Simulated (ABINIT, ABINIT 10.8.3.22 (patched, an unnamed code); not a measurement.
# Li2O (Fm-3m): G0W0 with ABINIT, start to end

Wanted: ground state, empty states, screening and self-energy for Li2O (Fm-3m).

Program: ABINIT 10.8.3.22 (patched build). Level of theory: LDA and many-body steps on it, plane waves. Results are calculated unless marked as measured.

### 1. The structure

It takes space group Fm-3m (No. 225, cubic). Conventional cell: a = 4.610 Å, b = 4.610 Å, c = 4.610 Å, α = 90.00°, β = 90.00°, γ = 90.00°. Nearest to Li lie 4 O at 2.00 Å. Nearest to O lie 8 Li at 2.00 Å. Farther neighbours and most contacts between anions are not listed.

The cell and positions come from the Crystallography Open Database and are kept as given unless a step says otherwise.

### 2. Ground state

This step: ABINIT 10.8.3.22 (patched build); DFT, LDA, plane waves, norm-conserving pseudopotentials.

The ground-state density comes first.

File run.abi:

```
acell 3*1.0 Angstrom
rprim 
  -0.000000000000 2.305000000000 2.305000000000
  2.305000000000 0.000000000000 2.305000000000
  2.305000000000 2.305000000000 -0.000000000000
ntypat 2
znucl 3 8
natom 3
typat 1 1 2
xred 
  0.250000000000 0.250000000000 0.250000000000
  0.750000000000 0.750000000000 0.750000000000
  0.000000000000 0.000000000000 0.000000000000
pp_dirpath "pseudos"
pseudos "Li.upf, O.upf"
ecut 36
ngkpt 8 8 8
nshiftk 1
shiftk 0 0 0
kptopt 1
chksymbreak 0
nband 11
occopt 1
tolvrs 1e-10
nstep 60
prtwf 0
optforces 0
optstress 0
indata_prefix "in"
outdata_prefix "out"
tmpdata_prefix "tmp"
```

Run with:

```sh
abinit run.abi > log
```

Numbers of over 12 decimals in the logs are rounded to 6 here.

Log:

```text
.Version 10.8.3.22 of ABINIT. v10.8.2 released Aug 2026.

 Symmetries : space group Fm -3 m (#225); Bravais cF (face-center cubic)
================================================================================
 Values of the parameters that define the memory need of the present run
     intxc =       0    ionmov =       0      iscf =       7    lmnmax =       5
     lnmax =       5     mgfft =      36  mpssoang =       3    mqgrid =    3001
     natom =       3  nloc_mem =       1    nspden =       1   nspinor =       1
    nsppol =       1      nsym =      48    n1xccc =    2501    ntypat =       2
    occopt =       1   xclevel =       1
-    mband =          11        mffmem =           1         mkmem =          29
       mpw =        1727          nfft =       46656          nkpt =          29
================================================================================
  Rough estimation (10% accuracy) of disk space for files :
================================================================================

--------------------------------------------------------------------------------
------------- Echo of variables that govern the present computation ------------
--------------------------------------------------------------------------------
 -outvars: echo values of preprocessed input variables --------
            acell      1.8897261259E+00  1.8897261259E+00  1.8897261259E+00 Bohr

      chksymbreak           0
             ecut      3.60000000E+01 Hartree
-          fftalg         112

              ixc       -1012
              kpt      0.00000000E+00  0.00000000E+00  0.00000000E+00
                       1.25000000E-01  0.00000000E+00  0.00000000E+00
                       2.50000000E-01  0.00000000E+00  0.00000000E+00
                       3.75000000E-01  0.00000000E+00  0.00000000E+00
                       5.00000000E-01  0.00000000E+00  0.00000000E+00
                       1.25000000E-01  1.25000000E-01  0.00000000E+00
                       2.50000000E-01  1.25000000E-01  0.00000000E+00
                       3.75000000E-01  1.25000000E-01  0.00000000E+00
                       5.00000000E-01  1.25000000E-01  0.00000000E+00
   [... 18 further rows ...]
                      -3.75000000E-01  5.00000000E-01  1.25000000E-01
                      -2.50000000E-01  5.00000000E-01  2.50000000E-01
         kptrlatt        8    0    0      0    8    0      0    0    8
          kptrlen      4.92804633E+01
P           mkmem          29
            natom           3
            nband          11
            ngfft          36      36      36
             nkpt          29
            nstep          60
             nsym          48
           ntypat           2
              occ      2.000000  2.000000  2.000000  2.000000  2.000000  2.000000
                       0.000000  0.000000  0.000000  0.000000  0.000000
        optforces           0
        optstress           0
            prtwf           0
            rprim     -0.0000000000E+00  2.3050000000E+00  2.3050000000E+00
[...]
spgroup         225

           tolvrs      1.00000000E-10

             xred      2.5000000000E-01  2.5000000000E-01  2.5000000000E-01
[...]
znucl        3.00000    8.00000

================================================================================

 chkinp: Checking input parameters for consistency.

================================================================================
== DATASET  1 ==================================================================
-   mpi_nproc: 1, omp_nthreads: -1 (-1 if OMP is not activated)

--- !DatasetInfo
iteration_state: {dtset: 1, }
dimensions: {natom: 3, nkpt: 29, mband: 11, nsppol: 1, nspinor: 1, nspden: 1, mpw: 1727, }
cutoff_energies: {ecut:  36.0, pawecutdg:  -1.0, }
electrons: {nelect:   1.20000000E+01, charge:   0.00000000E+00, occopt:   1.00000000E+00, tsmear:   1.00000000E-02, }

 Real(R)+Recip(G) space primitive vectors, cartesian coordinates (Bohr,Bohr^-1):
 R(1)=  0.0000000  4.3558187  4.3558187  G(1)= -0.1147890  0.1147890  0.1147890
 R(2)=  4.3558187  0.0000000  4.3558187  G(2)=  0.1147890 -0.1147890  0.1147890
 R(3)=  4.3558187  4.3558187  0.0000000  G(3)=  0.1147890  0.1147890 -0.1147890
 Unit cell volume ucvol=  1.6528726E+02 bohr^3
 Angles (23,13,12)=  6.00000000E+01  6.00000000E+01  6.00000000E+01 degrees

 getcut: wavevector=  0.0000  0.0000  0.0000  ngfft=  36  36  36
         ecut(hartree)=     36.000   => boxcut(ratio)=   2.16372

--- Pseudopotential description ------------------------------------------------
- Li Generated using ONCVPSP code by D. R. Hamann
-  3.00000   3.00000  180309                  znucl, zion, pspdat
12 -1012 1 -1 1944                            pspcod,pspxc,lmax,lloc,mmax
     nproj     2     2     0
  pspatm : epsatm=    2.61415252
         --- l  ekb(1:nproj) -->
[...]
pspatm: atomic psp has been read  and splines computed

- O Generated using ONCVPSP code by D. R. Hamann
-  8.00000   6.00000  201201                  znucl, zion, pspdat
12 -1012 2 -1 926                             pspcod,pspxc,lmax,lloc,mmax
     nproj     2     2     1
  pspatm : epsatm=    6.27558587
         --- l  ekb(1:nproj) -->
[...]
2   -1.033686
 pspatm: atomic psp has been read  and splines computed

   1.38046691E+02                                ecore*ucvol(ha*bohr**3)
--------------------------------------------------------------------------------

_setup2: Arith. and geom. avg. npw (full set) are    1705.467    1705.452

================================================================================

--- !BeginCycle
iteration_state: {dtset: 1, }
solver: {iscf: 7, nstep: 60, nline: 4, wfoptalg: 0, }
tolerances: {tolvrs: 1.00E-10, }

     iter   Etot(hartree)      deltaE(h)  residm     vres2
 ETOT  1  -30.744148941522    -3.074E+01 7.403E-02 5.212E+02
 ETOT  2  -30.672661218370     7.149E-02 1.105E-03 7.470E+02
 ETOT  3  -30.872519827775    -1.999E-01 5.577E-03 1.154E+01
 ETOT  4  -30.875203280460    -2.683E-03 2.803E-04 7.793E-02
 ETOT  5  -30.875220786895    -1.751E-05 7.702E-06 7.058E-03
 ETOT  6  -30.875222593706    -1.807E-06 1.104E-05 2.499E-05
 ETOT  7  -30.875222598582    -4.876E-09 2.516E-07 2.886E-06
 ETOT  8  -30.875222598908    -3.263E-10 4.313E-07 3.584E-08
 ETOT  9  -30.875222598922    -1.356E-11 9.662E-09 3.254E-10
 ETOT 10  -30.875222598923    -1.073E-12 1.786E-08 1.368E-12

 At SCF step   10       vres2   =  1.37E-12 < tolvrs=  1.00E-10 =>converged.

--- !ResultsGS
iteration_state: {dtset: 1, }
comment   : Summary of ground state results
lattice_vectors:
- [ -0.0000000,   4.3558187,   4.3558187, ]
- [  4.3558187,   0.0000000,   4.3558187, ]
- [  4.3558187,   4.3558187,  -0.0000000, ]
lattice_lengths: [   6.16006,    6.16006,    6.16006, ]
lattice_angles: [ 60.000,  60.000,  60.000, ] # degrees, (23, 13, 12)
lattice_volume:   1.6528726E+02
convergence: {deltae: -1.073E-12, res2:  1.368E-12, residm:  1.786E-08, diffor:  0.000E+00, }
etotal    :  -3.08752226E+01
entropy   :   0.00000000E+00
fermie    :   2.11466889E-02
cartesian_stress_tensor: null
pressure_GPa: null
xred      :
- [  2.5000E-01,   2.5000E-01,   2.5000E-01, Li]
- [  7.5000E-01,   7.5000E-01,   7.5000E-01, Li]
- [  0.0000E+00,   0.0000E+00,   0.0000E+00,  O]
cartesian_forces: null
force_length_stats: {min: null, max: null, mean: null, }

 Integrated electronic density in atomic spheres:
 ------------------------------------------------
 Atom  Sphere_radius  Integrated_density
[...]
3        2.00000          6.17558120
================================================================================

 ----iterations are completed or convergence reached----

 Mean square residual over all n,k,spin=   78.801E-12; max=  17.861E-09
 reduced coordinates (array xred) for    3 atoms
       0.250000000000      0.250000000000      0.250000000000
       0.750000000000      0.750000000000      0.750000000000
       0.000000000000      0.000000000000      0.000000000000
 rms dE/dt=  0.0000E+00; max dE/dt=  0.0000E+00; dE/dt below (all hartree)
    1       0.000000000000      0.000000000000      0.000000000000
    2       0.000000000000      0.000000000000      0.000000000000
    3       0.000000000000      0.000000000000      0.000000000000

 cartesian coordinates (angstrom) at end:
    1      1.152500     1.152500     1.152500
    2      3.457500     3.457500     3.457500
    3      0.000000     0.000000     0.000000
 length scales=  1.889726125908  1.889726125908  1.889726125908 bohr
              =  1.000000000000  1.000000000000  1.000000000000 angstroms
 prteigrs : about to open file out_EIG
 Fermi (or HOMO) energy (hartree) =   0.02115   Average Vxc (hartree)=  -0.37565
 Eigenvalues (hartree) for nkpt=  29  k points:
 kpt#   1, nband= 11, wtk=  0.00195, kpt=  0.0000  0.0000  0.0000 (reduced coord)
  -1.51679   -1.50300   -0.53255    0.02115    0.02115    0.02115    0.21616    0.44960
   0.44960    0.44960    0.71287
 prteigrs : prtvol=0 or 1, do not print more k-points.

--- !EnergyTerms
iteration_state     : {dtset: 1, }
comment             : Components of total free energy in Hartree
kinetic             :  2.14992211772524E+01
hartree             :  7.38413582422010E+00
xc                  : -7.41466230738813E+00
Ewald energy        : -1.86496015240044E+01
psp_core            :  8.35192554418203E-01
local_psp           : -2.28441399783778E+01
non_local_psp       : -1.16853683450434E+01
total_energy        : -3.08752225989230E+01
total_energy_eV     : -8.40157607569936E+02
band_energy         : -7.23516928893248E+00

== END DATASET(S) ==============================================================
================================================================================

 -outvars: echo values of variables after computation  --------
           etotal     -3.0875222599E+01
            nband          11
             nkpt          29
          spgroup         225
 [... the other variables as echoed above ...]

 Calculation completed.
```

The job ended after 17 s (1 MPI rank of Arm Neoverse V1, shared host; peak memory 0.07 GiB).

Numbers from this step:

* total energy: -840.1576 eV
* gap: 4.840 eV
* k of the valence top: 0, 0, 0
* k of the conduction bottom: 0.5, 0.5, 0
* least direct gap: 5.306 eV

The gap is indirect, with the least direct gap 0.47 eV higher.

(Continued in part 2 of 3.)

[Paths, hosts, dates, memory and timing lines, banners, echoed tables and standing remarks are left out of the program output.]

[Logs are printed without paths, hosts, clocks, repeated set-up lines and the standing remarks that a program may print on its own settings, such as how far it seeks lower states.]

[Runs of the session that timed out or met a known fault of the program may be left out.]

[Hosts, paths, dates, database ids (printed as entryN), source tags and the programs' standing remarks are cut or masked in the printed files.]

[G0W0 gaps are taken among the corrected bands and points alone; a level outside them can change the order at an edge.]

[Where the unnamed code stands beside ABINIT at settings called matched, ABINIT's density can come from a denser mesh and the files from another edition; pairs whose starting gaps differed by over 0.03 eV were left out, so agreement reads better than it is.]
